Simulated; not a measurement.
# YF3 (Pnma): V_Y, q = −3, part 2 of 2

One charge state (−3) of a vacancy in YF3 (Pnma), run in a cell of 64 host atoms with 1 Y taken out.

Plane-wave PAW DFT, PBEsol; relaxation and single points of a defect supercell at fixed charge in a uniform background.

So far: Starting point; Geometry, PBEsol.

**3. Single point**

Level of this step: plane-wave PAW DFT, PBEsol; single point of a charged defect supercell on the structure relaxed with PBEsol.

Defect states can disperse in a cell of this size, so the energy is taken again at a 2×2×2 shifted mesh, on the relaxed structure. This run also reports how far each state near the gap is spread.

The sampling is now a 2×2×2 shifted mesh.

qm3.point/input.yaml reads:

```yaml
crystal:
  checkpoint: "../qm3.relax.run"
  host: checkpoint
total_charge: -3
basis:
  ecutwfc: 420
  xc_grid: 2
hamiltonian:
  xc: pbesol
kpoints:
  mp_grid: { grid: [2, 2, 2], shift: [0.5, 0.5, 0.5] }
scf:
  occupations: { method: fermi_dirac, width: 0.01 }
  max_iter: 100
output:
  forces: true
  eigenvalues: true
  charged_corrections:
    epsilon: [2.82, 2.74, 2.68]
    static_epsilon: [10.04, 9.91, 15.72]
    defect_position: [0.559549, 0.690451, 0.719327]
  eigenstates: { localisation: true }
  populations: true
checkpoint:
  read: "../qm3.relax.run"
  write: "../qm3.point.run"
  compress: false
  write_wavefunctions: false
  write_every: 100000
```

Command:

```console
$ dft run input.yaml --threads 8 --pin off --max-ram 14131MiB --backend cpu --events-out ev --progress --plain --runs-dir out
```

Numbers of over 12 decimals in the logs are rounded to 6 here.

Output:

```text
[...]
crystal.checkpoint: the structure is that of <dir>, a `relax` run, at its step 4: its result, under pbesol at a charge of -3 e; 63 atoms read, 0 with a starting moment; crystal.structure_sha256 for this input is
[...]
Crystal: 63 atoms, lattice volume = 756.720 Å³
Basis set: ecut = 420 eV, 14795 PW (Γ), exchange–correlation on 128×128×120 points (8 copies of the dense FFT grid, shifted against one another)
Bands: 315, of which v1, the nominal top of the filled ones, is band 252 counted from 1 (251 counted from 0)
Symmetry: 1 space group operations
[...]
k-points: 4 of 8 (time reversal used)
[...]
Stability of the state it starts from, as read at its close in the unpolarized treatment: not read negative (Ritz values of 1 − χ₀K, real part plus size of imaginary part, from 1.0 to 1.3, by its mixing steps under no symmetry)
[...]
iter 1 solved again at ethr=4.10e-8 eV; its pass at ethr=3.10e-3 eV (dr2=2.06e-4 eV) is discarded
[...]
SCF iter   3: F=-95443.989875 eV  HF=-95443.989875 eV  |F-HF|=2.64e-8  |Δ(HF+E_count)|=   4.31e-7  Δρ=3.80e-6  dr2=4.06e-8  ethr=1.98e-11  ⟨swp⟩=6.0  Hψ=4348  notcnv=0
SCF 1 converged in 3 iterations: F = -95443.989875 eV  dr2 = 4.06e-8
[...]
SCF converged after 3 iterations
Free energy (F): -95443.989875 eV
[...]
Internal energy: -95443.989875 eV  (E = F + TS)
E sigma→0 (E₀):  -95443.989875 eV
Fermi energy:    9.033795 eV
[...]
--- Forces (eV/Å), atoms counted from 1 ---
  atom   1  Y     -0.00292677     0.00134109    -0.00250400
  atom   2  Y     -0.00243229    -0.00058353    -0.00370383
  [... 19 atoms left out ...]
  atom  22  F      0.00132699     0.00202649    -0.00747406
  [... 15 atoms left out ...]
  atom  38  Y     -0.01009984    -0.00016523    -0.00279926
  [... 2 atoms left out ...]
  atom  41  F      0.00664373     0.00072992     0.00497576
  [... 2 atoms left out ...]
  atom  44  F     -0.00234960    -0.00631834    -0.00232608
  [... 1 atom left out ...]
  atom  46  F     -0.00473505    -0.00830737     0.00243195
  [... 1 atom left out ...]
  atom  48  F     -0.00256442    -0.00064899     0.00724714
  [... 4 atoms left out ...]
  atom  53  F      0.00411450     0.00082631     0.00393569
  [... 3 atoms left out ...]
  atom  57  F      0.00510556    -0.00010182     0.00608726
  [... 3 atoms left out ...]
  atom  61  F     -0.00264547     0.00629888    -0.00298645
  [... 1 atom left out ...]
  atom  63  F     -0.00539581     0.00677298     0.00248055
  max |Σ_I F_I| component: 3.50e-5 eV/Å
[...]
F Makov-Payne    = n/a  (the rows are of the electrons' constant alone; dft place-levels tells what screens the charge)
[...]
--- Band table (eV) ---
[...]
[... further k-points left out ...]
--- Löwdin populations: 63 sites ---
  site symbol       q [e]
     0      Y      9.6864
     1      Y      9.6865
  [... 19 atoms left out ...]
    21      F      7.4366
  [... 15 atoms left out ...]
    37      Y      9.6817
  [... 2 atoms left out ...]
    40      F      7.4321
  [... 2 atoms left out ...]
    43      F      7.4243
  [... 1 atom left out ...]
    45      F      7.4210
  [... 1 atom left out ...]
    47      F      7.4416
  [... 4 atoms left out ...]
    52      F      7.4474
  [... 3 atoms left out ...]
    56      F      7.4320
  [... 3 atoms left out ...]
    60      F      7.4243
  [... 1 atom left out ...]
    62      F      7.4210
  spilling = 0.002832 (of n_electrons = 504.000000)
```

Wall time 34 s (8 threads of Arm Neoverse V1, shared host); peak memory 4.4 GiB; 4.4 min of CPU time.

Under PBEsol at a 2×2×2 shifted mesh the largest force component on this structure is 0.01 eV/Å.

States next to the filling edge at the first k-point, on the run's own zero (eigenstates.tsv). The participation number counts the atoms that a state is spread over, of 63; bands count from 0.

| spin | band | energy (eV) | occupation | participation | largest share on | share |
| --- | --- | --- | --- | --- | --- | --- |
| both | 246 | 5.094 | 2.00 | 10.6 | F41 | 0.20 |
| both | 247 | 5.121 | 2.00 | 10.5 | F57 | 0.23 |
| both | 248 | 5.143 | 2.00 | 13.0 | F61 | 0.16 |
| both | 249 | 5.152 | 2.00 | 14.4 | F53 | 0.14 |
| both | 250 | 5.192 | 2.00 | 10.7 | F53 | 0.21 |
| both | 251 | 5.229 | 2.00 | 10.7 | F53 | 0.17 |
| both | 252 | 12.856 | 0.00 | 13.1 | Y3 | 0.23 |
| both | 253 | 12.889 | 0.00 | 17.3 | Y3 | 0.13 |
| both | 254 | 12.955 | 0.00 | 22.8 | Y2 | 0.12 |
| both | 255 | 13.013 | 0.00 | 23.9 | Y1 | 0.13 |
| both | 256 | 13.075 | 0.00 | 19.7 | Y3 | 0.14 |

Under PBEsol at the first k-point of a 2×2×2 shifted mesh, the highest filled state is spread over 11 of 63 atoms, and the lowest empty one, 7.63 eV above it, is spread over 13 of 63 atoms.

Valence electrons by atom (Löwdin), nearest atoms first, with the excess over far atoms of the same element, which can also hold differences between inequivalent host sites (the log counts sites from 0):

| atom | distance from the centre (Å) | electrons | excess |
| --- | --- | --- | --- |
| F44 | 2.38 | 7.424 | -0.022 |
| F61 | 2.39 | 7.424 | -0.022 |
| F46 | 2.43 | 7.421 | -0.025 |
| F63 | 2.44 | 7.421 | -0.025 |
| F57 | 2.47 | 7.432 | -0.014 |
| F41 | 2.47 | 7.432 | -0.014 |
| F53 | 2.52 | 7.447 | 0.001 |
| F48 | 2.59 | 7.442 | -0.005 |

From the caveats of place-levels on the PBEsol run of this state at a 2×2×2 shifted mesh, each cut to its opening words:

- charge −3: it parts from the run at its places by a charge that spreads by about 1.9 Å along one vector (1.5 Å or more is wide), by the spins about the atoms, where the [...]
- charge −3: its alignment with the host at atomic sites is doubtful: the mean over the far sites moves by -0.0558 eV from their farther parts to their nearer, more than [...]
- charge −3: its displacements don't fall off away from the defect: farther atoms stand 0.04 Å off the host's places

**4. Outcome**

| Property | Result |
| --- | --- |
| charge | −3 |
| total moment | none, the run has no spin polarisation |
| energy gained in the first finished relaxation of this state as set up | 3.47 eV, from the randomly displaced start |
| largest displacement from the ideal sites | 0.32 Å |
| atoms nearest to the centre | F 2.38, F 2.39, F 2.43, F 2.44, F 2.47, F 2.47, F 2.52 Å |
| highest filled state at the first k-point | spread over 11 of 63 atoms |
| lowest empty state at the first k-point | 7.63 eV above it, spread over 13 of 63 atoms |

What this shows: At charge −3 the cell relaxes by 3.47 eV from its start (a figure that depends in part on that start) in its first finished relaxation; after the last one (PBEsol) atoms stand up to 0.32 Å from the ideal sites; at the first k-point the highest filled state is spread over 11 of 63 atoms and the lowest empty one lies 7.63 eV above it. place-levels (PBEsol) holds charge −3 at 0 μB, and puts (−2/−3) at 0.91 eV above the valence top, with a gap of 7.89 eV. The energy fell by 3.471 eV from the randomly displaced start; against the sites as typed, F48 ends farthest off, by 0.32 Å, once the mean shift is taken out. Against a neutral run at the same places, place-levels reads the difference in charge as wide (1.87 Å where it is widest against the cell, wide from 1.51 Å); the carrier so read can be that of either run. What this leaves open: the images are only 8.7 Å apart; PBEsol makes the gap too small and tends to spread out bound carriers.

[Logs are printed without paths, hosts, clocks, repeated set-up lines and the standing remarks that a program may print on its own settings, such as how far it seeks lower states.]

[Hosts, paths, dates, database ids (printed as entryN), source tags and the programs' standing remarks are cut or masked in the printed files.]

[A defect's name tells the site on which it was built; relaxed atoms can leave that site.]

[For some hosts the program warned that the k-mesh of the response run may be too coarse for force constants and the static dielectric constant; such warnings are not shown here.]
